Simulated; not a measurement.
Entries from a set of simulations; values are calculated unless marked as measured.

```json
{"subject": "Tc of YbP (Fm-3m) from its phonons", "lattice_ang": [[0.0, 2.758, 2.758], [2.758, -0.0, 2.758], [2.758, 2.758, 0.0]], "atoms": [["Yb", 0.5, 0.5, 0.5], ["P", 0.0, 1.0, 1.0]], "method": "DFT PBEsol, scalar-relativistic, plane waves, PAW", "program": "unnamed code", "settings_of_one_run": "cutoff 420 eV, 12×12×12 k-mesh, Methfessel-Paxton occupations, smearing width 0.2 eV, 16×16×16 scattering mesh, 4×4×4 q-mesh", "cost": "7 runs, 23 min in all on 4 threads of Arm Neoverse V1, shared host (the runs of this entry)", "notes": "The program’s warnings: eigensolver not converged. By the run’s own test λ is not converged in the fine mesh: it moves by 24 % between the two finest. The run’s transport test calls it not converged in the mesh; ρ(300 K) moves by 4 % in the component that moves most. μ* is a typed number, phonons are harmonic, and spin fluctuations are left out; with λ this near or under μ*(1 + 0.62 λ), the formulas give Tc only to its order of magnitude, or none.", "results": {"meshes": "q 4×4×4, k 12×12×12, scattering 16×16×16", "coupling_constant_lambda": "0.150", "log_mean_phonon_energy_omega_log": "19.9 meV"}}
```

[Logs are printed without paths, hosts, clocks, repeated set-up lines and the standing remarks that a program may print on its own settings, such as how far it seeks lower states.]

[Hosts, paths, dates, database ids (printed as entryN), source tags and the programs' standing remarks are cut or masked in the printed files.]
